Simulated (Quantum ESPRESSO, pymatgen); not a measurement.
# Al2O3 (corundum): is the PBE cell converged?

The experiment: a structure determination of Al2O3 (corundum) (doi:10.1107/S1600576714003379, 2014; from the Crystallography Open Database) gives coordinates of symmetry R-3c and, in the standard setting, a = 4.7582 Å, c = 12.9897 Å, at 298 K. The entry comes from a compilation or from a paper whose title names another subject. Of 10 other database entries left by a screen for date, conditions and known doubts (one for each paper, copies merged, outliers from papers on other subjects dropped), 10 agree within 0.3 % on the edges; their volumes differ by -0.2 to +0.5 %. An edge of 4.76026 Å at 300 K is reported in pmc:8703277. The database also has entries of this formula in Pna2_1 and C2/m, which weren't examined. The calculations give a static lattice, without the thermal and zero-point expansion that the measured cell holds, so a cell somewhat smaller than measured can be the better one. Before PBE is judged against this, how far do numerical settings move its result?

Main program and level: Quantum ESPRESSO 7.5; plane-wave DFT, scalar-relativistic, without spin-orbit coupling; levels PBE, program as each step says.

## 1. The structure

Symmetry: R-3c, No. 167, trigonal system. Conventional cell: a = 4.758 Å, b = 4.758 Å, c = 12.990 Å, α = 90.00°, β = 90.00°, γ = 120.00°. Nearest to Al lie 6 O at 1.85 to 1.97 Å. O has 4 Al at 1.85 to 1.97 Å nearest. Farther neighbours and most contacts between anions are not listed.

## 2. PBE, the base run (Quantum ESPRESSO, GBRV 1.5 ultrasoft)

PBE is the base level; it sets the cell against which the other runs are read. The cutoff is 544 eV.

Contents of pw.in:

```
&control
  calculation = 'vc-relax'
  pseudo_dir = './'
  outdir = './tmp'
  disk_io = 'none'
  tstress = .true.
  tprnfor = .true.
  forc_conv_thr = 3.89e-04
  etot_conv_thr = 1.0e-4
  nstep = 60
/
&system
  ibrav = 0
  nat = 10
  ntyp = 2
  ecutwfc = 40
  ecutrho = 240
  occupations = 'smearing'
  smearing = 'fd'
  degauss = 0.00367
/
&electrons
  conv_thr = 5.0e-08
  mixing_beta = 0.4
  electron_maxstep = 120
/
&ions
/
&cell
  press_conv_thr = 0.15
/
ATOMIC_SPECIES
  Al 26.982 al_pbe_v1.uspp.F.UPF
  O 15.999 o_pbe_v1.2.uspp.F.UPF
CELL_PARAMETERS angstrom
  2.37907600 1.37356017 4.32990000
  -2.37907600 1.37356017 4.32990000
  0.00000000 -2.74712034 4.32990000
ATOMIC_POSITIONS crystal
  Al 0.35229000 0.35229000 0.35229000
  Al 0.14771000 0.14771000 0.14771000
  Al 0.64771000 0.64771000 0.64771000
  Al 0.85229000 0.85229000 0.85229000
  O 0.55621000 0.94379000 0.25000000
  O 0.25000000 0.55621000 0.94379000
  O 0.94379000 0.25000000 0.55621000
  O 0.44379000 0.05621000 0.75000000
  O 0.75000000 0.44379000 0.05621000
  O 0.05621000 0.75000000 0.44379000
K_POINTS automatic
  7 7 7 0 0 0
```

Started as:

```bash
$ OMP_NUM_THREADS=1 mpirun -n 8 pw.x -nk 8 -in pw.in > pw.x.log
```

The program printed:

```text
Program PWSCF v.7.5 starts

     This program is part of the open-source Quantum ESPRESSO suite
     for quantum simulation of materials; please cite
         "P. Giannozzi et al., J. Phys.:Condens. Matter 21 395502 (2009);
         "P. Giannozzi et al., J. Phys.:Condens. Matter 29 465901 (2017);
         "P. Giannozzi et al., J. Chem. Phys. 152 154105 (2020);
          URL
     in publications or presentations arising from this work. More details at

     Parallel version (MPI & OpenMP), running on       8 processor cores
     Number of MPI processes:                 8
     Threads/MPI process:                     1

     MPI processes distributed on     1 nodes
     19858 MiB available memory on the printing compute node when the environment starts

     Current dimensions of program PWSCF are:
     Max number of different atomic species (ntypx) = 10
     Max number of k-points (npk) =  40000
     Max angular momentum in pseudopotentials (lmaxx) =  4
     Message from routine setup:
     using ibrav=0 with symmetry is DISCOURAGED, use correct ibrav instead

     K-points division:     npool     =       8
     Subspace diagonalization in iterative solution of the eigenvalue problem:
     a serial algorithm will be used

     G-vector sticks info
     --------------------
     sticks:   dense  smooth     PW     G-vecs:    dense   smooth      PW
     Sum        1477     985    297                35999    19545    3307

     Using Slab Decomposition

     bravais-lattice index     =            0
     lattice parameter (alat)  =       9.6902  a.u.
     unit-cell volume          =     572.9038 (a.u.)^3
     number of atoms/cell      =           10
     number of atomic types    =            2
     number of electrons       =        48.00
     number of Kohn-Sham states=           29
     kinetic-energy cutoff     =      40.0000  Ry
     charge density cutoff     =     240.0000  Ry
     scf convergence threshold =      5.0E-08
     mixing beta               =       0.4000
     number of iterations used =            8  plain     mixing
     energy convergence thresh.=      1.0E-04
     force convergence thresh. =      3.9E-04
     press convergence thresh. =      1.5E-01
     Exchange-correlation= SLA  PW   PBE  PBE
                           (   1   4   3   4   0   0   0)
     nstep                     =           60

     celldm(1)=   9.690206  celldm(2)=   0.000000  celldm(3)=   0.000000
     celldm(4)=   0.000000  celldm(5)=   0.000000  celldm(6)=   0.000000

     crystal axes: (cart. coord. in units of alat)
               a(1) = (   0.463953   0.267864   0.844391 )
               a(2) = (  -0.463953   0.267864   0.844391 )
               a(3) = (   0.000000  -0.535727   0.844391 )

     reciprocal axes: (cart. coord. in units 2 pi/alat)
               b(1) = (  1.077695  0.622207  0.394762 )
               b(2) = ( -1.077695  0.622207  0.394762 )
               b(3) = (  0.000000 -1.244415  0.394762 )

     PseudoPot. # 1 for Al read from file:
     ./al_pbe_v1.uspp.F.UPF
     Pseudo is Ultrasoft + core correction, Zval =  3.0
     Generated by new atomic code, or converted to UPF format
     Using radial grid of  893 points,  3 beta functions with:
                l(1) =   0
                l(2) =   1
                l(3) =   2
     Q(r) pseudized with  8 coefficients,  rinner =    0.900   0.900   0.900
                                                       0.900   0.900

     PseudoPot. # 2 for O  read from file:
     ./o_pbe_v1.2.uspp.F.UPF
     Pseudo is Ultrasoft + core correction, Zval =  6.0
     Generated by new atomic code, or converted to UPF format
     Using radial grid of  737 points,  5 beta functions with:
                l(1) =   0
                l(2) =   0
                l(3) =   1
                l(4) =   1
                l(5) =   2
     Q(r) pseudized with  8 coefficients,  rinner =    0.900   0.900   0.900
                                                       0.900   0.900

     atomic species   valence    mass     pseudopotential
     Al                3.00    26.98200     Al( 1.00)
     O                 6.00    15.99900     O ( 1.00)

     12 Sym. Ops., with inversion, found ( 6 have fractional translation)

   Cartesian axes

     site n.     atom                  positions (alat units)
         1        Al     tau(   1) = (  -0.0000000   0.0000000   0.8924118  )
         2        Al     tau(   2) = (  -0.0000000   0.0000000   0.3741751  )
         3        Al     tau(   3) = (   0.0000000   0.0000000   1.6407620  )
         4        Al     tau(   4) = (  -0.0000000  -0.0000000   2.1589986  )
         5        O      tau(   5) = (  -0.1798190   0.2678635   1.4776847  )
         6        O      tau(   6) = (  -0.1420671  -0.2896596   1.4776847  )
         7        O      tau(   7) = (   0.3218861   0.0217961   1.4776847  )
         8        O      tau(   8) = (   0.1798190  -0.2678635   1.0554891  )
         9        O      tau(   9) = (   0.1420671   0.2896596   1.0554891  )
        10        O      tau(  10) = (  -0.3218861  -0.0217961   1.0554891  )

     number of k points=    44  Fermi-Dirac smearing, width (Ry)=  0.0037
     [... k-point list left out ...]

     Dense  grid:    35999 G-vectors     FFT dimensions: (  48,  48,  48)

[...]
b(1) = (  1.064694  0.614701  0.390216 )
               b(2) = ( -1.064694  0.614701  0.390216 )
               b(3) = (  0.000000 -1.229402  0.390216 )

     PseudoPot. # 1 for Al read from file:
     ./al_pbe_v1.uspp.F.UPF
     Pseudo is Ultrasoft + core correction, Zval =  3.0
     Generated by new atomic code, or converted to UPF format
     Using radial grid of  893 points,  3 beta functions with:
                l(1) =   0
                l(2) =   1
                l(3) =   2
     Q(r) pseudized with  8 coefficients,  rinner =    0.900   0.900   0.900
                                                       0.900   0.900

     PseudoPot. # 2 for O  read from file:
     ./o_pbe_v1.2.uspp.F.UPF
     Pseudo is Ultrasoft + core correction, Zval =  6.0
     Generated by new atomic code, or converted to UPF format
     Using radial grid of  737 points,  5 beta functions with:
                l(1) =   0
                l(2) =   0
                l(3) =   1
                l(4) =   1
                l(5) =   2
     Q(r) pseudized with  8 coefficients,  rinner =    0.900   0.900   0.900
                                                       0.900   0.900

     atomic species   valence    mass     pseudopotential
     Al                3.00    26.98200     Al( 1.00)
     O                 6.00    15.99900     O ( 1.00)

     12 Sym. Ops., with inversion, found ( 6 have fractional translation)

   Cartesian axes

     site n.     atom                  positions (alat units)
         1        Al     tau(   1) = (  -0.0000000   0.0000000   0.9026258  )
         2        Al     tau(   2) = (  -0.0000000   0.0000000   0.3787145  )
         3        Al     tau(   3) = (   0.0000000   0.0000000   1.6600547  )
         4        Al     tau(   4) = (   0.0000000  -0.0000000   2.1839660  )
         5        O      tau(   5) = (  -0.1820616   0.2711344   1.4948970  )
         6        O      tau(   6) = (  -0.1437785  -0.2932372   1.4948970  )
         7        O      tau(   7) = (   0.3258401   0.0221027   1.4948970  )
         8        O      tau(   8) = (   0.1820616  -0.2711344   1.0677835  )
         9        O      tau(   9) = (   0.1437785   0.2932372   1.0677835  )
        10        O      tau(  10) = (  -0.3258401  -0.0221027   1.0677835  )

     number of k points=    44  Fermi-Dirac smearing, width (Ry)=  0.0037
     [... k-point list left out ...]

     Dense  grid:    37199 G-vectors     FFT dimensions: (  50,  50,  50)

     Smooth grid:    20313 G-vectors     FFT dimensions: (  40,  40,  40)

     Estimated max dynamical RAM per process >      50.38 MB

     Estimated total dynamical RAM >     339.49 MB

     Initial potential from superposition of free atoms

     starting charge      47.9901, renormalised to      48.0000
     Starting wfcs are   40 randomized atomic wfcs

[...]
per-process dynamical memory:    42.9 Mb

     Self-consistent Calculation

[...]
total energy              =    -221.93656670 Ry
[...]
iteration #  7     ecut=    40.00 Ry     beta= 0.40
     Davidson diagonalization with overlap
     ethr =  9.10E-08,  avg # of iterations =  3.0

     total cpu time spent up to now is      181.6 secs

     total energy              =    -221.93660369 Ry
     estimated scf accuracy    <       0.00002066 Ry

     iteration #  8     ecut=    40.00 Ry     beta= 0.40
     Davidson diagonalization with overlap
     ethr =  4.30E-08,  avg # of iterations =  2.0

     total cpu time spent up to now is      185.3 secs

     total energy              =    -221.93660735 Ry
     estimated scf accuracy    <       0.00000002 Ry

     iteration #  9     ecut=    40.00 Ry     beta= 0.40
     Davidson diagonalization with overlap
     ethr =  4.66E-11,  avg # of iterations =  4.1

     total cpu time spent up to now is      190.6 secs

     total energy              =    -221.93660738 Ry
     estimated scf accuracy    <       0.00000031 Ry

     iteration # 10     ecut=    40.00 Ry     beta= 0.40
     Davidson diagonalization with overlap
     ethr =  4.66E-11,  avg # of iterations =  3.0

     total cpu time spent up to now is      195.6 secs

     total energy              =    -221.93660744 Ry
     estimated scf accuracy    <          2.0E-09 Ry

     iteration # 11     ecut=    40.00 Ry     beta= 0.40
     Davidson diagonalization with overlap
     ethr =  4.09E-12,  avg # of iterations =  2.0

     total cpu time spent up to now is      199.5 secs

     End of self-consistent calculation
     [... eigenvalues left out ...]
     the Fermi energy is    11.7348 ev

!    total energy              =    -221.93660745 Ry
     estimated scf accuracy    <          4.4E-11 Ry
     smearing contrib. (-TS)   =      -0.00000000 Ry
     internal energy E=F+TS    =    -221.93660745 Ry

     The total energy is F=E-TS. E is the sum of the following terms:
     one-electron contribution =     -40.47054462 Ry
     hartree contribution      =      55.07152766 Ry
     xc contribution           =     -62.34760704 Ry
     ewald contribution        =    -174.18998345 Ry

     convergence has been achieved in  11 iterations

     Forces acting on atoms (cartesian axes, Ry/au):

[...]
atom    6 type  2   force =     0.00001793   -0.00003105    0.00000000
     atom    7 type  2   force =     0.00001793    0.00003105   -0.00000000
     atom    8 type  2   force =     0.00003586   -0.00000000   -0.00000000
     atom    9 type  2   force =    -0.00001793    0.00003105    0.00000000
     atom   10 type  2   force =    -0.00001793   -0.00003105   -0.00000000

     Total force =     0.000179     Total SCF correction =     0.000004

     Computing stress (Cartesian axis) and pressure

          total   stress  (Ry/bohr**3)                   (kbar)     P=        0.94
   0.00000621   0.00000000   0.00000000            0.91        0.00        0.00
   0.00000000   0.00000621   0.00000000            0.00        0.91        0.00
  -0.00000000  -0.00000000   0.00000672           -0.00       -0.00        0.99

     Message from routine punch:
     Nothing written, as per user request (disk_io='none')

     [... timings left out ...]
=------------------------------------------------------------------------------=
   JOB DONE.
=------------------------------------------------------------------------------=
```

Elapsed: 3.4 min, on 8 MPI ranks of Arm Neoverse N1, shared host; peak memory 0.67 GiB; 20 min of CPU time.

Step by step:

```csv
step,energy less that of the first step (eV),largest force (eV/Å),volume (Å³)
1,0.0000,0.0423,84.90
2,-0.0787,0.0302,88.86
3,-0.0849,0.0088,88.04
4,-0.0850,0.0038,88.00
5,-0.0850,0.0019,87.99
6,-0.0869,0.0020,87.99
```

```csv
"conventional cell, symmetrised",before,after,change
a (Å),4.758,4.816,+1.2 %
b (Å),4.758,4.816,+1.2 %
c (Å),12.990,13.141,+1.2 %
volume (Å³/atom),8.49,8.80,+3.7 %
```

The relaxed structure:

```xyz
10
Lattice="2.4081 1.3903 4.3803 -2.4081 1.3903 4.3803 0.0000 -2.7807 4.3803" Properties=species:S:1:pos:R:3 pbc="T T T"
Al    0.0000    0.0000    4.6285
Al    0.0000    0.0000    1.9420
Al    0.0000    0.0000    8.5125
Al    0.0000    0.0000   11.1990
O    -0.9336    1.3903    7.6656
O    -0.7373   -1.5037    7.6656
O     1.6709    0.1133    7.6656
O     0.9336   -1.3903    5.4754
O     0.7373    1.5037    5.4754
O    -1.6709   -0.1133    5.4754
```

Quantum ESPRESSO ends a cell relaxation with one calculation on a basis chosen anew, whose energy isn't comparable with those of the walk. The program keeps the symmetry of the start, so no distortion to lower symmetry was tested.

Conventional cell: a = 4.8163 Å (+1.22 %), c = 13.1410 Å (+1.16 %); volume 8.799 Å³ an atom.

PBE: volume error +3.6 %.

## 3. PBE, k-mesh 4×4×4

This run takes the base input with another k-mesh, to see whether the cell has converged in Brillouin-zone sampling.

pw.in, as its differences from that of step 2:

```diff
@@ -50,2 +50,2 @@
 K_POINTS automatic
-  7 7 7 0 0 0
+  4 4 4 0 0 0
```

The program printed:

```text
[banner, memory and clock lines left out]
Program PWSCF v.7.5 starts

          URL

     Message from routine setup:
     using ibrav=0 with symmetry is DISCOURAGED, use correct ibrav instead

     G-vector sticks info

     bravais-lattice index     =            0
     lattice parameter (alat)  =       9.6902  a.u.
     unit-cell volume          =     572.9038 (a.u.)^3
     number of atoms/cell      =           10
[...]
Total force =     0.000178     Total SCF correction =     0.000004

     Computing stress (Cartesian axis) and pressure

          total   stress  (Ry/bohr**3)                   (kbar)     P=        1.00
[...]
-0.00000000   0.00000651   0.00000000           -0.00        0.96        0.00
  -0.00000000   0.00000000   0.00000740           -0.00        0.00        1.09

     Message from routine punch:
     Nothing written, as per user request (disk_io='none')

     [... timings left out ...]
[key lines of the parts left out:]
!    total energy              =    -221.93659562 Ry
the Fermi energy is    11.7232 ev
convergence has been achieved in  11 iterations
```

It took 45 s on 8 MPI ranks; peak memory 0.66 GiB; 5.5 min of CPU time.

Conventional cell: a = 4.8162 Å (+1.22 %), c = 13.1407 Å (+1.16 %); volume 8.799 Å³ an atom.

PBE, k-mesh 4×4×4: volume error +3.6 %, against +3.6 % for PBE; the edges move by 0.00 % at most.

## 4. PBE, cutoff 735 eV

This run takes the base input with another plane-wave cutoff, for wavefunctions and density alike. Stress converges more slowly with the basis than energy does, so cells feel a low cutoff first.

pw.in, as its differences from that of step 3:

```diff
@@ -15,4 +15,4 @@
   ntyp = 2
-  ecutwfc = 40
-  ecutrho = 240
+  ecutwfc = 54
+  ecutrho = 324
   occupations = 'smearing'
@@ -50,2 +50,2 @@
 K_POINTS automatic
-  4 4 4 0 0 0
+  7 7 7 0 0 0
```

The program printed:

```text
[banner, memory and clock lines left out]
Program PWSCF v.7.5 starts

          URL

     Message from routine setup:
     using ibrav=0 with symmetry is DISCOURAGED, use correct ibrav instead

     G-vector sticks info

     bravais-lattice index     =            0
     lattice parameter (alat)  =       9.6902  a.u.
     unit-cell volume          =     572.9038 (a.u.)^3
     number of atoms/cell      =           10
[...]
Total force =     0.000184     Total SCF correction =     0.000003

     Computing stress (Cartesian axis) and pressure

          total   stress  (Ry/bohr**3)                   (kbar)     P=        0.29
[...]
0.00000000   0.00000188   0.00000000            0.00        0.28        0.00
  -0.00000000   0.00000000   0.00000207           -0.00        0.00        0.30

     Message from routine punch:
     Nothing written, as per user request (disk_io='none')

     [... timings left out ...]
[key lines of the parts left out:]
!    total energy              =    -221.93981949 Ry
the Fermi energy is    11.7485 ev
convergence has been achieved in  11 iterations
```

Elapsed: 3 min, on 8 MPI ranks; peak memory 0.93 GiB; 23 min of CPU time.

Conventional cell: a = 4.8151 Å (+1.20 %), c = 13.1373 Å (+1.14 %); volume 8.793 Å³ an atom.

PBE, cutoff 735 eV: volume error +3.6 %, against +3.6 % for PBE; the edges move by 0.03 % at most.

## 5. PBE, cutoff 408 eV

This run takes the base input with another plane-wave cutoff, for wavefunctions and density alike. Stress converges more slowly with the basis than energy does, so cells feel a low cutoff first.

pw.in, as its differences from that of step 4:

```diff
@@ -15,4 +15,4 @@
   ntyp = 2
-  ecutwfc = 54
-  ecutrho = 324
+  ecutwfc = 30
+  ecutrho = 180
   occupations = 'smearing'
```

The program printed:

```text
[banner, memory and clock lines left out]
Program PWSCF v.7.5 starts

          URL

     Message from routine setup:
     using ibrav=0 with symmetry is DISCOURAGED, use correct ibrav instead

     G-vector sticks info

     bravais-lattice index     =            0
     lattice parameter (alat)  =       9.6902  a.u.
     unit-cell volume          =     572.9038 (a.u.)^3
     number of atoms/cell      =           10
[...]
Total force =     0.000228     Total SCF correction =     0.000005

     Computing stress (Cartesian axis) and pressure

          total   stress  (Ry/bohr**3)                   (kbar)     P=       -3.81
[...]
0.00000000  -0.00002261  -0.00000000            0.00       -3.33       -0.00
   0.00000000  -0.00000000  -0.00003258            0.00       -0.00       -4.79

     Message from routine punch:
     Nothing written, as per user request (disk_io='none')

     [... timings left out ...]
[key lines of the parts left out:]
!    total energy              =    -221.87561878 Ry
the Fermi energy is    12.5630 ev
convergence has been achieved in  11 iterations
```

Elapsed: 82 s, on 8 MPI ranks; peak memory 0.62 GiB.

Conventional cell: a = 4.7516 Å (-0.14 %), c = 12.9559 Å (-0.26 %); volume 8.444 Å³ an atom.

The last calculation, on a fresh basis, leaves -0.38 GPa. That residue limits the comparison, and a cutoff test may show a larger error.

PBE, cutoff 408 eV: volume error -0.5 %, against +3.6 % for PBE; the edges move by 1.41 % at most.

(Part 1 of 2 ends here.)

[Logs are printed without paths, hosts, clocks, repeated set-up lines and the standing remarks that a program may print on its own settings, such as how far it seeks lower states.]

[Hosts, paths, dates, database ids (printed as entryN), source tags and the programs' standing remarks are cut or masked in the printed files.]

[Quantum ESPRESSO's closing line is left out.]
